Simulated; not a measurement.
## Sc with a Sc vacancy: unfolded bands

How much of the parent's band structure survives the defect in Sc with a Sc vacancy?

Method: DFT, PBE, plane-wave PAW, default files, scalar-relativistic.

Report form: the programs' logs are mostly left out.

## 1. The host crystal

Symmetry: P6_3/mmc, No. 194, hexagonal system. The conventional cell has a = 3.309 Å, b = 3.309 Å, c = 5.273 Å, α = 90.00°, β = 90.00°, γ = 120.00°. Nearest to Sc lie 12 Sc at 3.26 to 3.31 Å.

## 2. The host crystal

The perfect host is the reference for the supercell.

input.yaml

```yaml
crystal:
  lattice:
    - [3.309, 0.0, 0.0]
    - [-1.6545, 2.8656780611, 0.0]
    - [0.0, 0.0, 5.2733]
  atoms:
    - { symbol: Sc, position: [0.6666666667, 0.3333333333, 0.75] }
    - { symbol: Sc, position: [0.3333333333, 0.6666666667, 0.25] }
kpoints:
  mp_grid: { grid: [12, 12, 4] }
scf:
  occupations: { method: fermi_dirac, width: 0.05 }
  n_extra_bands: 4
hamiltonian:
  xc: pbe
  pseudopotentials: { kind: paw }
output:
  forces: true
  stress: true
```

Launch:

```console
dft run input.yaml --threads 4 --pin off --max-ram 10240MiB --backend cpu --events-out ev --progress --plain --runs-dir out
```

It took 0.58 s on 4 threads of Intel Xeon at 2.60GHz (Ice Lake), shared host; peak memory 0.42 GiB.

Numbers from this step:

* free energy: -4271.6356 eV
* energy at zero smearing: -4271.6206 eV
* smearing term TS: 0.02999 eV
* Fermi energy: 9.098 eV
* symmetry operations: 24
* pressure: -0.8024 GPa

The run ends at a pressure of -0.80 GPa.

## 3. Relaxation

System of this step: Sc. The cell holds 15 atoms: 15 Sc. Cell: a = 7.788 Å, b = 7.788 Å, c = 8.462 Å, α = 115.0°, β = 65.0°, γ = 85.2°. It derives from Sc. How the cell was made: vacancy; removed: Sc. Nearest the centre at fractional (0.208, 0.458, 0.500): Sc8 at 3.26 Å, Sc3 at 3.26 Å, Sc1 at 3.26 Å, Sc4 at 3.26 Å, Sc7 at 3.26 Å, Sc2 at 3.26 Å, Sc11 at 3.31 Å, Sc12 at 3.31 Å.

Atoms near a foreign or missing neighbour move off the ideal sites, so they are relaxed first.

input.yaml

```yaml
crystal:
  lattice:
    - [-4.9635, 2.8656780611, 5.2733]
    - [-4.9635, 2.8656780611, -5.2733]
    - [-3.309, -5.7313561222, 5.2733]
  atoms:
    - { symbol: Sc, position: [0.2916666666, 0.0416666666, 0.5] }
    - { symbol: Sc, position: [0.7916666666, 0.5416666667, 0.5] }
    - { symbol: Sc, position: [0.6666666667, 0.1666666667, 0.25] }
    - { symbol: Sc, position: [0.1666666666, 0.6666666667, 0.25] }
    - { symbol: Sc, position: [0.0416666666, 0.2916666667, 0.0] }
    - { symbol: Sc, position: [0.5416666666, 0.7916666667, 0.0] }
    - { symbol: Sc, position: [0.9166666666, 0.9166666667, 0.75] }
    - { symbol: Sc, position: [0.4166666666, 0.4166666666, 0.75] }
    - { symbol: Sc, position: [0.7083333334, 0.9583333334, 0.5] }
    - { symbol: Sc, position: [0.5833333333, 0.5833333334, 0.25] }
    - { symbol: Sc, position: [0.0833333334, 0.0833333334, 0.25] }
    - { symbol: Sc, position: [0.9583333334, 0.7083333333, 0.0] }
    - { symbol: Sc, position: [0.4583333334, 0.2083333333, 0.0] }
    - { symbol: Sc, position: [0.8333333333, 0.3333333334, 0.75] }
    - { symbol: Sc, position: [0.3333333334, 0.8333333333, 0.75] }
kpoints:
  mp_grid: { grid: [4, 4, 4] }
scf:
  occupations: { method: fermi_dirac, width: 0.05 }
  n_extra_bands: 17
hamiltonian:
  xc: pbe
  pseudopotentials: { kind: paw }
output:
  forces: true
relax:
  f_tol: 0.04
  max_steps: 40
```

Elapsed: 26 s, on 4 threads; peak memory 1.4 GiB; 1.7 min of CPU time.

This run has no spin polarisation although its electron count is odd.

The steps of the relaxation:

```tsv
step	energy less that of the first step (eV)	largest force component (eV/Å)
1	0.0000	0.3143
2	-0.0755	0.1342
3	-0.0845	0.0272
```

The run keeps the 4 symmetry operations that it works with, so distortions that break them were not tested.

The atoms that moved most (Å):

```tsv
atom	dx	dy	dz	length
Sc11	0.061	0.037	0.000	0.072
Sc14	-0.001	-0.072	0.000	0.072
Sc8	-0.017	0.004	0.068	0.070
Sc3	-0.012	0.013	0.068	0.070
Sc4	-0.012	0.013	-0.068	0.070
Sc7	-0.017	0.004	-0.068	0.070
Sc5	0.037	-0.021	0.000	0.043
Sc6	0.037	-0.021	0.000	0.043
```

Final coordinates:

```cif
data_structure
_symmetry_space_group_name_H-M 'P 1'
_symmetry_Int_Tables_number 1
_cell_length_a 7.7882
_cell_length_b 7.7882
_cell_length_c 8.4620
_cell_angle_alpha 114.957
_cell_angle_beta 65.043
_cell_angle_gamma 85.233
_cell_volume 400.03
loop_
_atom_site_label
_atom_site_type_symbol
_atom_site_fract_x
_atom_site_fract_y
_atom_site_fract_z
_atom_site_occupancy
Sc1 Sc 0.29585 0.04489 0.50000 1
Sc2 Sc 0.79489 0.54585 0.50000 1
Sc3 Sc 0.67498 0.16134 0.24922 1
Sc4 Sc 0.16213 0.67420 0.24922 1
Sc5 Sc 0.03792 0.28792 0.00000 1
Sc6 Sc 0.53792 0.78792 0.00000 1
Sc7 Sc 0.91134 0.92498 0.75078 1
Sc8 Sc 0.42420 0.41213 0.75078 1
Sc9 Sc 0.70976 0.95976 0.50000 1
Sc10 Sc 0.58331 0.58681 0.25350 1
Sc11 Sc 0.08506 0.07556 0.24051 1
Sc12 Sc 0.95484 0.70710 0.00227 1
Sc13 Sc 0.45710 0.20484 0.99773 1
Sc14 Sc 0.82556 0.33506 0.75949 1
Sc15 Sc 0.33681 0.83331 0.74650 1
```

Numbers from this step:

```yaml
free_energy: -32035.3236 eV
energy_at_zero_smearing: -32035.2016 eV
smearing_term_ts: 0.2441 eV
fermi_energy: 8.359 eV
symmetry_operations: 4
```

The relaxation ends 5.6 meV an atom lower, with a largest force component of 0.027 eV/Å.

## 4. Effective bands

The supercell folds the bands of 8 small cells together. Projecting each state on the small cell's wave vectors undoes that and gives the initial-state part of what angle-resolved photoemission maps, without matrix elements.

input.yaml

```yaml
crystal:
  lattice:
    - [-4.9635, 2.8656780611, 5.2733]
    - [-4.9635, 2.8656780611, -5.2733]
    - [-3.309, -5.7313561222, 5.2733]
  atoms:
    - { symbol: Sc, position: [0.2958460984, 0.0448891945, 0.5] }
    - { symbol: Sc, position: [0.7948891945, 0.5458460984, 0.5] }
    - { symbol: Sc, position: [0.6749789406, 0.161344659, 0.2492180245] }
    - { symbol: Sc, position: [0.1621266345, 0.6741969651, 0.2492180245] }
    - { symbol: Sc, position: [0.0379217145, 0.2879217145, 0.0] }
    - { symbol: Sc, position: [0.5379217145, 0.7879217145, 0.0] }
    - { symbol: Sc, position: [0.911344659, 0.9249789406, 0.7507819755] }
    - { symbol: Sc, position: [0.4241969651, 0.4121266345, 0.7507819755] }
    - { symbol: Sc, position: [0.7097642513, 0.9597642513, 0.5] }
    - { symbol: Sc, position: [0.5833087691, 0.5868108099, 0.2535020408] }
    - { symbol: Sc, position: [0.0850558391, 0.0755613473, 0.2405055082] }
    - { symbol: Sc, position: [0.9548372289, 0.7071024998, 0.0022652709] }
    - { symbol: Sc, position: [0.4571024998, 0.2048372289, -0.0022652709] }
    - { symbol: Sc, position: [0.8255613473, 0.3350558391, 0.7594944918] }
    - { symbol: Sc, position: [0.3368108099, 0.8333087691, 0.7464979592] }
kpoints:
  mp_grid: { grid: [4, 4, 4] }
scf:
  occupations: { method: fermi_dirac, width: 0.05 }
  n_extra_bands: 21
hamiltonian:
  xc: pbe
  pseudopotentials: { kind: paw }
output:
  forces: true
  stress: true
  dos:
    projected: true
    de: 0.05
    e_range: [-30, 12]
    method: { smearing: { sigma: 0.1, scheme: gaussian } }
  eigenstates:
    kpoints:
      - [0.0, 0.0, 0.0]
      - [-0.05, -0.05, -0.1]
      - [-0.1, -0.1, -0.2]
      - [-0.15, -0.15, -0.3]
      - [-0.2, -0.2, -0.4]
      - [-0.25, -0.25, -0.5]
      # [... 38 more points ...]
      - [0.41666667, 0.41666667, 0.22222333]
      - [0.5, -0.5, 0.166668]
    e_range: [-9.0, 4.0]
    unfold: { supercell_matrix: [[-1, 1, 1], [-1, 1, -1], [-2, -2, 1]] }
  write_density: true
  write_potential: true
  elf: true
  volumetric_format: npy
```

Wall time 55 s (4 threads); peak memory 2.2 GiB.

This step gave:

```
pressure                                       : -1.387 GPa
zero of energy                                 : Fermi level
share of occupied states in no projected shell : 0.015 of the occupied states in the window
DOS at the Fermi level                         : 29.75 states/eV/cell
```

A(k,E), total over k along the path and E. Zero: Fermi level.

Ten even steps from '0' (0.01 eV⁻¹) to '9' (3.80 eV⁻¹), each cell a mean:
```
232233444444432323455555544311
322321112222223233345554323554
123332211222233311111234555699
001354455777763100000011222248
001345566775322100000000111353
122111344222101210000001245521
220001321001100122000002432100
000002000000200001100024100000
000011000000110000100141000000
000010000000010000112420000000
000110000000010000045200000000
001100000000002000121000000000
012000000000001200200000000000
220000000000000122100000000000
100000000000000010000000000000
000000000000000000000000000000
000000000000000000000000000000
000000000000000000000000000000
000000000000000000000000000000
000000000000000000000000000000
000000000000000000000000000000
000000000000000000000000000000
```
Columns: k along the path (Å⁻¹) from 0 to 5.32 (not evenly spaced); rows upwards: E (eV) from -8.7 to 1.31.

Peaks of A(k,E) at the labelled points: for each region the eleven nearest the zero at most, each over 6 % of that point's highest, less those above the energy where the solved bands run out; weight and spread sum the levels within three half widths or 0.3 eV, so near peaks share levels. Peaks of the spectral function:

```tsv
point	weight on	E (eV)	A (1/eV)	weight near the peak	rms spread of levels (eV)
Γ	total	-4.96	1.564	0.977	0
Γ	total	-1.58	1.354	0.949	0.145
Γ	total	0.56	1.649	1.161	0.181
M	total	-1.44	1.752	1.764	0.269
M	total	-0.82	2.306	2.364	0.299
M	total	-0.22	1.984	2.079	0.266
K	total	-0.48	4.938	3.727	0.149
K	total	0.98	2.31	1.923	0.216
A	total	-3.52	2.695	1.878	0.071
A	total	0.88	2.454	3.476	0.319
L	total	-1.32	2.78	1.836	0.073
L	total	0.14	2.514	1.911	0.182
H	total	-0.02	4.423	5.066	0.248
```

The DOS has structure finer than the step of the table below, so its rows give means over 1 eV, whole bins alone (the curve runs from -30.0 to 1.02 eV). Peaks (eV: height): total -28.2: 212; Sc 3d -0.3: 28.6; Sc 4s -3.5: 4.08, -3.0: 4.47, -2.4: 4.63, -1.7: 5.26; Sc 4p* 0.0: 3.34; Sc 3p -28.2: 211.

* holds the states left over by the projection beside any projected weight of its own. Table of DOS by E, zero at the Fermi level; means over each step; values in states/eV/cell:

```tsv
E (eV)	total	Sc 3d	Sc 4s	Sc 4p*	Sc 3p
-29	0.298	0.00112	0.00118	0	0.296
-28	89.7	0.251	0.257	0	89.2
-27	0.0180	4.2e-5	3.4e-5	0	0.0179
-26	0	0	0	0	0
-25	0	0	0	0	0
-24	0	0	0	0	0
-23	0	0	0	0	0
-22	0	0	0	0	0
-21	0	0	0	0	0
-20	0	0	0	0	0
-19	0	0	0	0	0
-18	0	0	0	0	0
-17	0	0	0	0	0
-16	0	0	0	0	0
-15	0	0	0	0	0
-14	0	0	0	0	0
-13	0	0	0	0	0
-12	0	0	0	0	0
-11	0	0	0	0	0
-10	0	0	0	0	0
-9	0	0	0	0	0
-8	0	0	0	0	0
-7	0	0	0	0	0
-6	0	0	0	0	0
-5	0.463	0.00200	0.458	0.00276	0
-4	2.35	0.0662	2.25	0.0374	0
-3	4.06	0.480	3.48	0.102	0
-2	7.90	3.01	4.62	0.272	0
-1	15.9	12.1	3.03	0.765	0
0	27.0	23.4	1.03	2.51	0
```

Simulated valence spectra by photon energy, shown to 13 eV, since a deeper line would dwarf them at some energies; the 100 % can be that line's tail at the edge; this run's widths, added to any smearing of the DOS itself: Gaussian 0.35 eV, Lorentzian 0.05 eV plus 0.08 an eV of depth. Table of intensity by binding energy, zero at the Fermi level; values in % of the maximum within 13 eV:

```tsv
binding energy (eV)	21.2 eV	100 eV	1486.7 eV	8047.8 eV
-1	0.778	0.884	5.27	1.98
0	55.4	55.5	55.3	18.2
1	49.1	49.4	90.6	69.6
2	12.9	13.4	86.1	93.0
3	3.32	3.77	62.4	70.6
4	1.13	1.48	41.0	44.9
5	0.323	0.534	15.0	12.3
6	0.122	0.307	8.13	3.20
7	0.0763	0.273	7.96	2.36
8	0.0535	0.269	8.42	2.17
9	0.0398	0.277	9.13	2.19
10	0.0309	0.295	10.0	2.30
11	0.0247	0.320	11.2	2.49
12	-	0.352	12.5	2.74
```

Maxima picked by a test of local sharpness, so broad peaks and shoulders can be missing; peaks within 0.45 eV of a curve's cut are left out. Valence peaks, by row:

```tsv
photon energy (eV)	binding energy (eV)	height (% of the maximum within 13 eV)	main shell	its share (%)
21.2	0.3	100	Sc 3d	99.46
100	28.1	63.22	Sc 3p	99.49
100	0.3	100	Sc 3d	99.13
1487	28.1	2368	Sc 3p	99.94
1487	1.5	100	Sc 4s	76.12
1487	0.3	95.25	Sc 3d	66.18
8048	28.1	495.6	Sc 3p	99.7
8048	1.65	100	Sc 4s	98.26
```

The intensity, Sc L-alpha has structure finer than the step of the table below, so its rows give means over 1 eV, whole bins alone (the curve runs from -30.0 to 1.43 eV). Peaks (eV: height): -0.4: 99.7.

Shapes are the site's partial DOS without matrix elements, which overweights lines from ligand s bands. The intensity, Sc L-alpha by emission energy less the core level's binding energy, zero at the Fermi level; means over each step:

emission energy less the core level's binding energy (eV), intensity, Sc L-alpha (% of the unpolarised maximum) and a bar:
```
      -29        0.3 
      -28        0.3 
      -27        0.2 
      -26        0.1 
      -25        0.1 
      -24        0.0 
      -23        0.0 
      -22        0.0 
      -21        0.0 
      -20        0.0 
      -19        0.0 
      -18        0.0 
      -17        0.0 
      -16        0.0 
      -15        0.0 
      -14        0.0 
      -13        0.0 
      -12        0.1 
      -11        0.1 
      -10        0.1 
       -9        0.1 
       -8        0.1 
       -7        0.2 
       -6        0.3 
       -5        0.5 
       -4        1.2 #
       -3        4.2 ##
       -2       18.5 #########
       -1       62.2 ##############################
        0       60.1 #############################
```

Window up to 1.0 eV. Shell moments, by row:

```tsv
element	shell	occupied states an atom	centre of occupied part (eV)	rms width of occupied part (eV)	centre up to the window's top (eV)	rms width up to the window's top (eV)
Sc	4s	0.9784	-2.816	3.574	-2.611	3.557
Sc	3p	5.966	-28.11	0.1637	-28.11	0.1637
Sc	4p*	0.1581	-0.8067	0.8547	-0.1466	0.9248
Sc	3d	1.897	-0.9991	2.645	-0.2748	2.108
```

Shapes are the site's partial DOS without matrix elements, which overweights lines from ligand s bands. Emission peaks, by row:

```tsv
line	energy (eV)	height (%)
Sc L-alpha	-0.35	100
```

ELF in the ab plane at fractional z = 0.500, through the centre, with atoms of Sc within 0.45 Å of it. It is the smooth field of the valence electrons, not physical close to the nuclei.

Ten even steps from '0' (0.06) to '9' (0.77), each cell a mean:
```
9851168851120582393158
7653012211441386683157
5445432225884157851266
4335777667898311112687
4236899866789841125998
6335899753468973224799
6445677532257851011268
5444555422357521465214
3433333333577414878610
1322222345788416814830
1222222346899514856830
1222222346899611688510
3332222345677630022101
4433222334444443211224
4443222344332356776655
4443222345543468999754
3443100136775578998643
4542000005998767887543
6640157521799632345545
8740487861476211101467
9840682482142157620269
9840585682120487881169
```
Columns run along a (7.8 Å), rows up along b (7.8 Å). Atoms in or near the plane, at fractional coordinates: Sc at (0.30, 0.04), Sc at (0.79, 0.55), Sc at (0.71, 0.96).

Valence density in the ab plane at fractional z = 0.500, through the centre, with atoms of Sc within 0.45 Å of it. It is the smooth field of the valence electrons, not physical close to the nuclei.

Ten steps, logarithmic in the rise over the least value, from '_' (0.0 e/Å³) to '@' (7.2 e/Å³), each cell a mean:
```
........--**####++--....::++%%@@@@%%==::....
..........--====--::....::==%%@@@@##==::....
............::::::......::--++####++--::....
....................::::::::::------::::::..
....................::::::::........::::::..
......................::::::........::::::..
......______..................::::--::::....
..______________............::--++**++--::..
__________________..........::++%%@@%%**--..
____________________........::**@@@@@@%%==..
____________________........::++%%@@@@##==..
____________________..........--**####++::..
____________________............::====::....
____________________........................
____________________........................
..________________..........................
....__________..............................
..........::::::......::::..................
........--++**++--::::::::..................
......::++%%@@%%**--::::::::::--::::........
......::**@@@@@@%%==::..::--++****==::......
......::++%%@@@@##==::..::++%%@@@@##--......
```
Columns run along a (7.8 Å), rows up along b (7.8 Å). Atoms in or near the plane, at fractional coordinates: Sc at (0.30, 0.04), Sc at (0.79, 0.55), Sc at (0.71, 0.96).

Electrostatic potential energy in the ab plane at fractional z = 0.500, through the centre, with atoms of Sc within 0.45 Å of it. With pseudopotentials it is smooth inside the atoms' cores, unlike the true potential.

Ten even steps from '0' (-48 eV) to '9' (13 eV), each cell a mean:
```
9999753368998610026899
9999887788998630037899
9999999899999864468999
9999999999999987788999
9999999999999999999999
9999999999999999999999
9999999999999998888899
9999999999999987656789
9999999999999986201579
9999999999999985100378
9999999999999986200378
9999999999999997533679
9999999999999998877889
9999999999999999999999
9999999999999999999999
9999999999999999999999
9999999999999999999999
9999888889999999999999
9998765678999999999999
9998620158999888889999
9998510037899765578999
9998620037898630147999
```
Columns run along a (7.8 Å; values clipped at the 3rd and 97th percentile), rows up along b (7.8 Å). Atoms in or near the plane, at fractional coordinates: Sc at (0.30, 0.04), Sc at (0.79, 0.55), Sc at (0.71, 0.96).

The spectra weight each projected shell by its atomic cross section (Dirac–Hartree–Slater) and angular factor, for linear light with the analyser at 0° from the polarisation. Broadening, on top of any smearing of the DOS itself: a Gaussian of 0.35 eV and a Lorentzian of 0.05 eV plus 0.08 times the binding energy (full widths), Fermi edge at 77 K. Curves are cut 10 eV under the photon energy, above any shell that the free atom's threshold puts out of reach, or at the lower edge of the window: 11.2 eV at 21.2 eV, 30 eV at 100 eV, 30 eV at 1486.7 eV and 30 eV at 8047.8 eV. A star in tables and legends marks shells that hold the states left over by the projection (1.5 % of the filled ones), a stand-in for orbitals that the files don't project on. Dipole terms alone, which is rough above 3 keV; no background, satellites or final-state effects.

How the area divides among the shells (%):

```tsv
shell	21.2 eV	100 eV	1486.7 eV	8047.8 eV
Sc 4s	3.2	1.7	3.3	17.2
Sc 3p	0.0	59.7	95.5	82.6
Sc 3d	96.6	38.4	1.0	0.2
```

Cross sections used, in Mb an electron:

```tsv
shell	21.2 eV	100 eV	1486.7 eV	8047.8 eV
Sc 4s	0.085	0.021	2.0e-4	4.0e-6
Sc 3p	-	0.22	0.0015	7.2e-6
Sc 3d	3.1	0.33	5.7e-5	4.6e-8
```

States with weight above 0.08 nearest the zero at Γ of the zone, within the window kept, -5.0 to 1.3 eV (levels that the program groups as degenerate share a row):

```tsv
E (eV)	weight, total
-4.96	0.98
-1.60	0.62
-1.50	0.22
0.56	0.83
1.21	0.18
```

States with weight above 0.08 nearest the zero at M of the zone, within the window kept, -5.0 to 1.3 eV (levels that the program groups as degenerate share a row):

```tsv
E (eV)	weight, total
-0.94	0.43
-0.89	0.40
-0.73	0.40
-0.65	0.09
-0.54	0.46
-0.20	0.41
-0.18	0.44
0.74	0.09
1.11	0.13
1.25	0.45
```

States with weight above 0.08 nearest the zero at K of the zone, within the window kept, -5.0 to 1.3 eV (levels that the program groups as degenerate share a row):

```tsv
E (eV)	weight, total
-1.04	0.09
-0.70	0.12
-0.56	0.72
-0.53	0.25
-0.50	0.85
-0.45	0.88
-0.32	0.51
-0.21	0.15
0.96	0.78
0.98	0.31
```

States with weight above 0.08 nearest the zero at A of the zone, within the window kept, -5.0 to 1.3 eV (levels that the program groups as degenerate share a row):

```tsv
E (eV)	weight, total
-3.58	0.99
-3.45	0.89
0.59	0.17
0.66	0.10
0.72	0.35
0.89	0.94
1.23	0.23
```

The largest force component on a free atom is 0.027 eV/Å, so the atoms are at rest for these settings too. At the Fermi level the DOS is 29.75 states/eV a cell, and on the broadened curves Sc 3d holds 85 % of the total there.

## 5. Results

```yaml
least_gap_of_the_main_run_on_its_meshes_and_path: under 0.05 eV or none
weight_of_the_stored_levels_near_the_edges_6_ev_each_way_at_most_held_by_levels_of_under_half_a_state: 56 %, in 20.9 levels a point
strongest_listed_peak_within_13_ev_of_the_zero_at_1486p7_ev: 1.5 eV binding, mostly Sc 4s
strongest_listed_peak_within_13_ev_of_the_zero_at_21p2_ev: 0.3 eV binding, mostly Sc 3d
sc_3d_centre_of_the_filled_part: -1.00 eV (1.9 states an atom)
```

In words: In Sc with a Sc vacancy, 20 % of the unfolded weight of the stored levels near the edges (6 eV each way at most) lies in levels of weight 0.8 or more, which follow one band of the small cell, and 56 % in levels under 0.5; close or degenerate levels can share a band's weight without a visible splitting, and the cell has no clear gap on its mesh. At 21.2 eV the valence spectrum has its highest listed peak within 10.8 eV at 0.3 eV (Sc 3d). At 1486.7 eV the valence spectrum has its highest listed peaks within 13 eV at 0.3 eV (Sc 3d) and 1.5 eV (Sc 4s), and the deeper Sc 3p line at 28.1 eV is higher still (without the spin–orbit splitting that a measurement shows). The shell named is the one with most of the intensity, cross sections included, not always the one with most states there. In the main run, from 1486.7 eV towards hard X-rays the Sc 4s share grows by 14 points, as its cross section falls more slowly with photon energy than those of the shells it gains on. Point labels of the unfolded spectra are those of the small cell's ideal zone; band tables of other cells use their own zones, and a strained cell shifts the points a little. One cell of 15 atoms and one direction of each star were sampled; over many such cells the split levels would merge into broadened bands.

[Logs are printed without paths, hosts, clocks, repeated set-up lines and the standing remarks that a program may print on its own settings, such as how far it seeks lower states.]

[Hosts, paths, dates, database ids (printed as entryN), source tags and the programs' standing remarks are cut or masked in the printed files.]

[Maps of the electrostatic potential energy from the program leave out the sawtooth potential of an applied field or a dipole correction, so their vacuum need not be flat; work functions include it.]
